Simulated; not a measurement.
# The complex V_O-Pb_Li in Li2O (Fm-3m) at charge −1, part 2 of 2

Aim: the structure, spin and electronic states of V_O-Pb_Li in Li2O (Fm-3m) with charge −1. The model is a cell of 81 host atoms with 1 site emptied and Pb put on another atom's site.

Plane-wave PAW DFT, PBEsol; relaxation and single points of a defect supercell at fixed charge in a uniform background.

So far: Starting point; Geometry, PBEsol.

## Step 3: Single point on the relaxed structure

Level of this step: plane-wave PAW DFT, PBEsol; single point of a charged defect supercell on the structure relaxed with PBEsol; PAW set soft_1.

The relaxed structure is kept and the sampling changed to a 2×2×2 shifted mesh. This run also reports how far each state near the gap is spread, and the spin density at the nuclei.

The sampling is now a 2×2×2 shifted mesh.

File qm1_M2.point/input.yaml:

```yaml
crystal:
  checkpoint: "../qm1_M2.relax.run"
  host: checkpoint
total_charge: -1
basis:
  ecutwfc: 420
  xc_grid: 2
hamiltonian:
  xc: pbesol
  pseudopotentials: { kind: paw, paw: { folder: soft_1 }, xc_functional: pbe }
kpoints:
  mp_grid: { grid: [2, 2, 2], shift: [0.5, 0.5, 0.5] }
magnetization:
  spin_polarized: true
  initial_magnetization: 2
  spin_locking: { lock_magnetization: hard }
scf:
  occupations: { method: fermi_dirac, width: 0.01 }
  max_iter: 60
output:
  forces: true
  eigenvalues: true
  charged_corrections:
    epsilon: 2.94
    static_epsilon: 7.44
    defect_position: [0.625, 0.291667, 0.625]
  eigenstates: { localisation: true }
  populations: true
  efg: {}
  band_densities: [{ bands: [v1, v1] }, { bands: [c1, c1] }]
  write_density: true
  write_potential: true
  volumetric_format: npy
  elf: true
checkpoint:
  read: "../qm1_M2.relax.run"
  write: "../qm1_M2.point.run"
  compress: false
  write_wavefunctions: false
  write_every: 100000
```

The run is started by

```console
dft run input.yaml --threads 4 --pin off --max-ram 7536MiB --backend cpu --events-out ev --progress --plain --runs-dir out
```

Numbers of over 12 decimals in the logs are rounded to 6 here.

The log of the run:

```text
[...]
crystal.checkpoint: the structure is that of <dir>, a `relax` run, at its step 22: its result, under pbesol at a charge of -1 e; 80 atoms read, 0 with a starting moment; crystal.structure_sha256 for this input is
Pb: output.efg is read without spin–orbit coupling, which moves field gradients at and beside such atoms by some per cent and up to a factor of two; PAW files take it under magnetization.noncollinear and magnetization.spin_orbit
[...]
Crystal: 80 atoms, lattice volume = 647.690 Å³
Basis set: ecut = 420 eV, 12627 PW (Γ), exchange–correlation on 144×144×144 points (8 copies of the dense FFT grid, shifted against one another)
Bands: 246, of which v1, the nominal top of the filled ones, is band 165 counted from 1 (164 counted from 0)
Symmetry: 1 space group operations
[...]
k-points: 4 of 8 (time reversal used)
[...]
Stability of the state it starts from, as read at its close in the collinear treatment: not read negative (Ritz values of 1 − χ₀K, real part plus size of imaginary part, from 0.92 to 1.1, by its mixing steps under no symmetry); [...]
Starting moments: Σ|m| = 2 μB on 80 of 80 sites; this step starts from the density that it was given
[...]
iter 1 solved again at ethr=8.44e-6 eV; its pass at ethr=3.10e-3 eV (dr2=2.79e-2 eV) is discarded
[...]
SCF iter   9: F=-37164.396888 eV  HF=-37164.396888 eV  |F-HF|=1.46e-11  |Δ(HF+E_count)|=   1.48e-8  Δρ=4.62e-7 (↑4.62e-7 ↓3.44e-7)  dr2=2.01e-9  dr2_m=4.88e-10  M=2.000 μB ∫|m|=2.073 μB  ethr=2.76e-11  ⟨swp⟩=6.4  Hψ=7571  notcnv=0
SCF 1 converged in 9 iterations: F = -37164.396888 eV  dr2 = 2.01e-9
[...]
SCF converged after 9 iterations
[...]
Magnetization: 2.0000 μB (166.0000 up, 164.0000 down)
Absolute magnetization: 2.0832 μB (∫|ρ↑−ρ↓|, with the PAW one-centre terms)
[...]
Per-site moments (μB) at R_I (Å): [(0.00140895, 0.793706), (9.613512594284925e-5, 0.793109), (0.000390341, 0.791872), [... 77 left out ...]
Free energy (F): -37164.396888 eV
[...]
Internal energy: -37164.396887 eV  (E = F + TS)
E sigma→0 (E₀):  -37164.396888 eV
Entropy (-TS):   -0.000001 eV (-0.000 meV/atom)
Fermi energy:    6.793162 (↑ 7.463668, ↓ 6.793162) eV
[...]
--- Forces (eV/Å), atoms counted from 1 ---
  atom   1  Li     0.00450784    -0.00616799     0.00443912
  atom   2  Li    -0.01743887     0.00402219    -0.01730814
  [... 28 atoms left out ...]
  atom  31  Pb     0.08557964     0.04968826     0.08717420
  [... 2 atoms left out ...]
  atom  34  Li    -0.02503445     0.00263922    -0.05214364
  atom  35  Li    -0.00634455     0.01770213    -0.05850914
  [... 4 atoms left out ...]
  atom  40  Li    -0.02315541    -0.07068528    -0.02353887
  atom  41  Li     0.02597649    -0.05170521     0.02642745
  [... 2 atoms left out ...]
  atom  44  Li     0.00696357    -0.03128329     0.02244747
  [... 13 atoms left out ...]
  atom  58  Li    -0.05280368     0.00286652    -0.02535887
  atom  59  Li    -0.05706501     0.01788736    -0.00583693
  [... 2 atoms left out ...]
  atom  62  Li    -0.01220235    -0.01707738    -0.01213450
  [... 5 atoms left out ...]
  atom  68  Li     0.02204240    -0.03189105     0.00489965
  [... 12 atoms left out ...]
  max |Σ_I F_I| component: 3.12e-6 eV/Å
--- PAW observables at the nuclei: V_zz in 10²¹ V/m², potentials from the cell's mean, atoms counted from 1 ---
  [... 60 lines on atoms farther from the defect left out ...]
  atom  31  Pb V_zz =  -106.536798   η = 0.0951   by run symmetry: allowed
            electrostatic potential = -17488.172938 V   contact ρ = 20222372.873995 e/Å³   contact ρ_s (e/Å³): all electrons +1.163115, valence +1.556467
  [... 4 lines on atoms farther from the defect left out ...]
  atom  34  Li V_zz =    +0.144061   η = 0.4023   by run symmetry: allowed
[...]
atom  35  Li V_zz =    -0.249562   η = 0.8110   by run symmetry: allowed
[...]
atom  40  Li V_zz =    +0.247300   η = 0.0088   by run symmetry: allowed
[...]
atom  41  Li V_zz =    +0.276252   η = 0.7707   by run symmetry: allowed
[...]
atom  44  Li V_zz =    +0.301935   η = 0.2853   by run symmetry: allowed
[...]
atom  58  Li V_zz =    +0.143132   η = 0.4084   by run symmetry: allowed
[...]
atom  59  Li V_zz =    -0.248674   η = 0.8116   by run symmetry: allowed
[...]
atom  62  Li V_zz =    -0.173857   η = 0.9614   by run symmetry: allowed
[...]
atom  68  Li V_zz =    +0.302694   η = 0.2911   by run symmetry: allowed
[...]
--- Charged-cell corrections in eV (Makov–Payne, q = -1.000 e, ε = 2.940 of the electrons, 7.440 with the ions) ---
[...]
E_corr1          = +0.817507  (monopole, q²α_M/2εL)
  F Makov-Payne    = n/a  (the rows are of the electrons' constant alone; dft place-levels tells what screens the charge)
[...]
--- Band table (eV; the first three rows and the last of 8) ---
[...]
[... further k-points left out ...]
--- Löwdin populations: 80 sites ---
  site symbol       q [e]    m [muB]
     0     Li      2.2851     0.0005
     1     Li      2.2830     0.0002
  [... 28 atoms left out ...]
    30     Pb     15.2582     1.3113
  [... 2 atoms left out ...]
    33     Li      2.3075     0.0173
    34     Li      2.2826     0.0061
  [... 4 atoms left out ...]
    39     Li      2.2946     0.0308
    40     Li      2.2889    -0.0006
  [... 2 atoms left out ...]
    43     Li      2.2844     0.0157
  [... 13 atoms left out ...]
    57     Li      2.3076     0.0170
    58     Li      2.2826     0.0061
  [... 2 atoms left out ...]
    61     Li      2.2935     0.0064
  [... 5 atoms left out ...]
    67     Li      2.2843     0.0158
  [... 12 atoms left out ...]
  spilling = 0.013281 (of n_electrons = 330.000000)
--- Band densities, each state counted as filled ---
  window                                       electrons  max residual (eV)  cut levels
  bands: [v1, v1]                    1.000000 + 1.000000             4.9e-4           0
  bands: [c1, c1]                    1.000000 + 1.000000             4.3e-4           0
```

Run time: 2.2 min. Hardware: 4 threads of Arm Neoverse V2, shared host; peak memory 3.5 GiB; 8.1 min of CPU time.

Under PBEsol at a 2×2×2 shifted mesh the largest force component on this structure is 0.12 eV/Å, so it isn't at rest in these settings.

From eigenstates.tsv, first k-point; energies on the run's zero. The participation number counts the atoms that a state is spread over, of 80; bands count from 0.

```tsv
spin	band	energy (eV)	occupation	participation	largest share on	share
down	158	3.139	1.00	20.7	O69	0.10
down	159	3.163	1.00	23.0	O33	0.08
down	160	3.170	1.00	24.0	O33	0.08
down	161	3.281	1.00	15.1	O63	0.14
down	162	3.308	1.00	10.8	O45	0.17
down	163	6.682	1.00	9.5	Pb31	0.27
down	164	7.061	0.00	8.6	Pb31	0.28
down	165	7.081	0.00	8.3	Pb31	0.30
down	166	8.808	0.00	68.4	Li32	0.02
down	167	8.978	0.00	71.1	Li62	0.03
down	168	9.012	0.00	71.5	Li44	0.02
up	160	3.127	1.00	23.3	O33	0.09
up	161	3.225	1.00	21.2	O45	0.09
up	162	3.255	1.00	13.2	O12	0.16
up	163	6.204	1.00	9.0	Pb31	0.28
up	164	6.205	1.00	8.9	Pb31	0.28
up	165	6.425	1.00	9.0	Pb31	0.28
up	166	8.777	0.00	67.8	Li41	0.03
up	167	8.931	0.00	71.8	Li68	0.02
up	168	8.940	0.00	70.5	Li62	0.03
up	169	9.092	0.00	54.6	Li41	0.05
up	170	9.466	0.00	55.7	Li20	0.05
```

Under PBEsol at the first k-point of a 2×2×2 shifted mesh, the highest filled state is spin down, spread over 9 of 80 atoms, and the lowest empty one, 0.38 eV above it, is spin down, spread over 9 of 80 atoms.

Löwdin populations of the atoms near the centre, and their excess over far atoms of the same element, which can also hold differences between inequivalent host sites (the log counts sites from 0):

```tsv
atom	distance from the centre (Å)	electrons	excess
Pb31	0.19	15.258	-
Li62	2.35	2.294	0.010
Li44	2.43	2.284	0.001
Li68	2.43	2.284	0.001
Li41	2.59	2.289	0.005
Li34	2.63	2.307	0.024
Li58	2.63	2.308	0.024
Li40	2.67	2.295	0.011
```

The largest moments in the atoms' spheres: Pb31 0.20, O63 0.10, O69 0.05, O45 0.05, O39 0.03, O15 0.03 μB.

Isotropic hyperfine couplings from the contact spin densities (Fermi contact term with core polarisation, no dipolar part), the largest:

```tsv
atom	isotope	distance from the centre (Å)	contact spin density (e/Å³)	A (MHz)
Pb31	207Pb	0.19	1.16	81.7
O63	17O	2.72	0.865	-38.8
Li40	7Li	2.67	0.159	20.5
O69	17O	2.84	0.363	-16.3
O45	17O	2.84	0.357	-16.0
Li71	7Li	2.98	0.103	13.3
Li68	7Li	2.43	0.0947	12.2
Li44	7Li	2.43	0.0940	12.1
O39	17O	3.47	0.252	-11.3
O15	17O	3.47	0.251	-11.3
```

Spin density in the ac plane at fractional y = 0.292, through the centre, with atoms of Li and O and Pb within 0.45 Å of it.

Ten even steps from '0' (-0.42 × 1e-2 e/Å³) to '9' (9.78 × 1e-2 e/Å³), each cell a mean:
```
000000000231000000000000000
000000000000000000000000000
000000000000111110000000000
000000000012344321100000000
000000000013577642110000000
000000001002589743110000000
000000114401488310011100000
000000003620256252001110000
000000000110135256302321000
000000000000024424514532000
000000000000012343347753100
000000000000001235689853100
000000000000000012357642100
000000000000000000013331000
200000000000000001100111002
310000000000000001641000002
111000000000000000241000000
001000000000000000010000000
000000000000000000000000000
000000000000000000000000000
000000000000000000000000000
000000010000000000000000000
000000001000000000000000000
000000001330000000000000000
```
Columns run along a (9.7 Å), rows up along c (9.7 Å). Atoms in or near the plane, at fractional coordinates: Li at (0.25, 0.25), Li at (0.24, 0.59), Li at (0.24, 0.92), O at (0.00, 0.00), O at (0.01, 0.32), O at (0.00, 0.66), Li at (0.59, 0.24), Pb at (0.63, 0.63), Li at (0.58, 0.94), O at (0.32, 0.01), O at (0.33, 0.33), O at (0.29, 0.68), Li at (0.92, 0.24), Li at (0.94, 0.58) and more.

Electrostatic potential energy in the ac plane at fractional y = 0.292, through the centre, with atoms of Li and O and Pb within 0.45 Å of it. With pseudopotentials it is smooth inside the atoms' cores, unlike the true potential.

Values in eV, 13 rows by 16 columns, each cell a mean:
```
-11  -2   1  -8   2  -2  -1   5  -8  -5  -3 -13   3  -1  -7   1
  6   7   5 -10  -7   5   8   7   1  -7   3   7   7   2 -14  -5
  6   6   7   6   2   6   7   7   4   3   5   7   6   6   5   4
-14   6   7   5 -19 -13   7   6 -10 -24 -15   3   7   7   7 -14
-23  -4   2  -4  -3 -11   6   7  -9 -30 -29 -21   4   4   2  -4
  5   6   3 -17 -12   5   7   7   5 -12 -28 -27  -2   3 -12  -7
  4   5   5   3   0   5   5   2   4   7   2  -1   4   7   3  -1
 -2   6   5   7   0  -9   5   5   5   7   7   8   7   7   8   0
-28  -7   5   3   0 -26 -17   6   4   6 -11 -17   5   5   6  -5
  0   0   3 -14  -7   2   1   6  -9 -14  -2 -14  -1  -1 -11   2
  5   6   6  -1  -7   4   6   6   1 -11  -1   7   7   5  -8  -4
  4   6   5   7   2   0   6   5   6   6   2   6   6   6   7   2
-25   1   6   6  -5 -28  -7   6   4   3 -24 -17   6   5   6 -15
```
Columns run along a (9.7 Å; values clipped at the 3rd and 97th percentile), rows up along c (9.7 Å). Atoms in or near the plane, at fractional coordinates: Li at (0.25, 0.25), Li at (0.24, 0.59), Li at (0.24, 0.92), O at (0.00, 0.00), O at (0.01, 0.32), O at (0.00, 0.66), Li at (0.59, 0.24), Pb at (0.63, 0.63), Li at (0.58, 0.94), O at (0.32, 0.01), O at (0.33, 0.33), O at (0.29, 0.68), Li at (0.92, 0.24), Li at (0.94, 0.58) and more.

ELF of down spins in the ac plane at fractional y = 0.292, through the centre, with atoms of Li and O and Pb within 0.45 Å of it. It is the smooth field of the valence electrons, not physical close to the nuclei.

Values, 13 rows by 16 columns, each cell a mean:
```
0.77 0.78 0.22 0.15 0.33 0.72 0.78 0.42 0.12 0.24 0.63 0.79 0.69 0.11 0.19 0.50
0.28 0.37 0.12 0.17 0.11 0.16 0.33 0.23 0.07 0.14 0.12 0.36 0.36 0.08 0.26 0.10
0.33 0.08 0.14 0.50 0.54 0.41 0.14 0.09 0.20 0.30 0.44 0.40 0.11 0.08 0.34 0.43
0.77 0.53 0.15 0.63 0.79 0.78 0.48 0.18 0.36 0.36 0.40 0.62 0.55 0.16 0.57 0.80
0.75 0.78 0.19 0.19 0.57 0.79 0.66 0.22 0.35 0.17 0.06 0.35 0.55 0.17 0.19 0.66
0.49 0.62 0.20 0.37 0.26 0.33 0.40 0.15 0.31 0.39 0.25 0.36 0.37 0.12 0.22 0.18
0.13 0.10 0.06 0.14 0.22 0.21 0.10 0.02 0.07 0.23 0.26 0.27 0.19 0.09 0.14 0.16
0.73 0.43 0.08 0.41 0.77 0.77 0.60 0.16 0.08 0.43 0.52 0.39 0.17 0.09 0.50 0.76
0.74 0.79 0.28 0.16 0.66 0.72 0.79 0.49 0.08 0.49 0.80 0.78 0.63 0.12 0.31 0.76
0.70 0.76 0.32 0.24 0.25 0.55 0.75 0.49 0.16 0.34 0.51 0.78 0.77 0.18 0.21 0.29
0.14 0.24 0.13 0.10 0.15 0.10 0.20 0.16 0.07 0.23 0.10 0.34 0.46 0.15 0.15 0.09
0.56 0.21 0.05 0.41 0.70 0.67 0.38 0.07 0.22 0.58 0.61 0.41 0.11 0.08 0.44 0.63
0.74 0.70 0.17 0.32 0.77 0.74 0.78 0.33 0.14 0.66 0.76 0.77 0.54 0.09 0.50 0.79
```
Columns run along a (9.7 Å), rows up along c (9.7 Å). Atoms in or near the plane, at fractional coordinates: Li at (0.25, 0.25), Li at (0.24, 0.59), Li at (0.24, 0.92), O at (0.00, 0.00), O at (0.01, 0.32), O at (0.00, 0.66), Li at (0.59, 0.24), Pb at (0.63, 0.63), Li at (0.58, 0.94), O at (0.32, 0.01), O at (0.33, 0.33), O at (0.29, 0.68), Li at (0.92, 0.24), Li at (0.94, 0.58) and more.

## Step 4: What came out

```yaml
charge: −1
total_moment: 2.00 μB, locked in the input
energy_gained_in_the_first_finished_relaxation_of_this_state_as_set_up: 7.69 eV, from the randomly displaced start
largest_displacement_from_the_ideal_sites: 1.17 Å
atoms_nearest_to_the_centre: Pb 0.19, Li 2.35, Li 2.43, Li 2.43, Li 2.59, Li 2.63, Li 2.63, Li 2.67 Å
highest_filled_state_at_the_first_k_point: spin down, spread over 9 of 80 atoms
lowest_empty_state_at_the_first_k_point: 0.38 eV above it, spin down, spread over 9 of 80 atoms
largest_contact_hyperfine_coupling: 82 MHz (207Pb, Pb31)
```

**Reading.** At charge −1 the cell relaxes by 7.69 eV from its start (a figure that depends in part on that start) in its first finished relaxation; after the last one (PBEsol) atoms stand up to 1.17 Å from the ideal sites; at the first k-point the highest filled state is spread over 9 of 80 atoms and the lowest empty one lies 0.38 eV above it. The energy fell by 7.690 eV from the randomly displaced start; against the sites as typed, Pb31 ends farthest off, by 1.17 Å, once the mean shift is taken out. Keep in mind: PBEsol makes the gap too small and tends to spread out bound carriers; spin–orbit coupling, which can matter with heavy atoms, is left out; force components of up to 0.12 eV/Å remain in a run at the final settings.

[Logs are printed without paths, hosts, clocks, repeated set-up lines and the standing remarks that a program may print on its own settings, such as how far it seeks lower states.]

[Hosts, paths, dates, database ids (printed as entryN), source tags and the programs' standing remarks are cut or masked in the printed files.]

[A defect's name tells the site on which it was built; relaxed atoms can leave that site.]

[For some hosts the program warned that the k-mesh of the response run may be too coarse for force constants and the static dielectric constant; such warnings are not shown here.]
